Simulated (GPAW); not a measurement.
Consider Tl2S (Carlinite, P-3m1).

```xyz
3
Lattice="4.0500 0.0000 0.0000 -2.0250 3.5074 0.0000 0.0000 0.0000 6.0633" Properties=species:S:1:pos:R:3 pbc="T T T"
Tl    2.0250    1.1691    1.6626
Tl    0.0000    2.3383    4.4008
S     0.0000    0.0000    0.0000
```

Absorber: atom 3, with 6 Tl at 2.87 Å (octahedral, site symmetry -3m). Method: GPAW, revPBE, excited-electron core hole (neutral cell), 9-atom cell with 7.0 Å between holes, 4×4×4 k points, dipole transitions, Gaussian full width 0.9 eV up to 4 eV, rising linearly to 3.5 eV at 25 eV, without spin-orbit coupling.

Predict the near-edge structure at the S K edge.

Main maxima up to 24 eV above the zero (height): 1.5 eV (1.94), 4.3 eV (2.26), 12.6 eV (1.17), 15.4 eV (1.16) and 23.3 eV (1.65). A K edge sees empty p states on the absorber. The total-energy difference is 2482.94 eV. One term is added: -16.94 eV, since the hole is spin-paired here and a spin-polarised one costs that much less in the free atom (computed apart). The photon energy is then 2466.00 eV. The functional leaves an error of a few eV in such absolute values.

The S K spectrum (energy from the lowest empty level; intensity scaled to a mean of 1 over the first 20 eV; polarised curves are means over the symmetry-equivalent atoms):

| E (eV) | isotropic | ε ⊥ c | ε ∥ c |
| --- | --- | --- | --- |
| -2.00 | 0.00 | 0.00 | 0.00 |
| -1.25 | 0.00 | 0.00 | 0.00 |
| -0.50 | 0.05 | 0.06 | 0.01 |
| 0.25 | 0.57 | 0.70 | 0.30 |
| 1.00 | 1.58 | 1.69 | 1.35 |
| 1.75 | 1.87 | 1.91 | 1.79 |
| 2.50 | 1.16 | 1.01 | 1.47 |
| 3.25 | 1.43 | 1.53 | 1.22 |
| 4.00 | 2.12 | 2.42 | 1.53 |
| 4.75 | 2.12 | 2.13 | 2.09 |
| 5.50 | 1.26 | 1.08 | 1.63 |
| 6.25 | 0.52 | 0.48 | 0.61 |
| 7.00 | 0.30 | 0.34 | 0.23 |
| 7.75 | 0.20 | 0.25 | 0.11 |
| 8.50 | 0.19 | 0.22 | 0.12 |
| 9.25 | 0.25 | 0.26 | 0.23 |
| 10.00 | 0.40 | 0.40 | 0.40 |
| 10.75 | 0.60 | 0.59 | 0.63 |
| 11.50 | 0.90 | 0.88 | 0.95 |
| 12.25 | 1.14 | 1.08 | 1.26 |
| 13.00 | 1.15 | 1.05 | 1.34 |
| 13.75 | 1.08 | 1.01 | 1.22 |
| 14.50 | 1.10 | 1.09 | 1.13 |
| 15.25 | 1.15 | 1.17 | 1.12 |
| 16.00 | 1.13 | 1.15 | 1.09 |
| 16.75 | 1.03 | 1.05 | 0.99 |
| 17.50 | 0.92 | 0.94 | 0.89 |
| 18.25 | 0.86 | 0.87 | 0.84 |
| 19.00 | 0.86 | 0.88 | 0.83 |
| 19.75 | 0.92 | 0.95 | 0.86 |
| 20.50 | 1.06 | 1.11 | 0.97 |
| 21.25 | 1.26 | 1.31 | 1.15 |
| 22.00 | 1.46 | 1.52 | 1.35 |
| 22.75 | 1.61 | 1.66 | 1.52 |
| 23.50 | 1.64 | 1.66 | 1.59 |
| 24.25 | 1.54 | 1.52 | 1.58 |
| 25.00 | 1.36 | 1.29 | 1.49 |
| 25.75 | 1.15 | 1.06 | 1.34 |
| 26.50 | 0.99 | 0.90 | 1.17 |
| 27.25 | 0.90 | 0.84 | 1.02 |
| 28.00 | 0.85 | 0.83 | 0.90 |
| 28.75 | 0.84 | 0.85 | 0.82 |
| 29.50 | 0.84 | 0.88 | 0.76 |
| 30.25 | 0.84 | 0.90 | 0.73 |
| 31.00 | 0.86 | 0.92 | 0.72 |
| 31.75 | 0.87 | 0.94 | 0.74 |

The unit cell's mesh shows no gap over 0.35 eV. That is right for a metallic compound; for a small-gap or correlated insulator it would be the fault of the functional or of the assumed magnetic order, and the hole would be screened too well. The mesh is coarse (0.27 Å⁻¹ between points), so small maxima may be mesh ripples. Lifetime broadening is put in by hand, and intensities beyond about 20 eV depend on it and on the partial waves. The structure is a published determination, not relaxed.

Measured cost of the runs behind these results (GPAW, revPBE, Tl2S, cutoff 430 eV), all on 4 MPI ranks of Intel Xeon Platinum 8259CL at 2.50GHz (Skylake/Cascade Lake), shared host:

| run | atoms | k-mesh | spectrum's k-mesh | empty bands | core hole | wall time |
| --- | --- | --- | --- | --- | --- | --- |
| SCF | 3 | 7×7×4 | – | – | – | 25 s |
| core-level spectrum | 9 | 3×3×3 | 4×4×4 | 156 | XCH | 9.1 min |

[Banner, clock and machine lines of the logs are left out without a mark of their own.]

[Logs are printed without paths, hosts, clocks, repeated set-up lines and the standing remarks that a program may print on its own settings, such as how far it seeks lower states.]

[Hosts, paths, dates, database ids (printed as entryN), source tags and the programs' standing remarks are cut or masked in the printed files.]

[Lists of maxima count a maximum above −3 eV only where it reaches 4 % of the highest in the window and stands out from its surroundings by 2 % of it (1.5 % where it reaches 55 %); shoulders and weaker maxima are passed over, and of the rest the first, up to two pre-edge ones and the few strongest are named.]
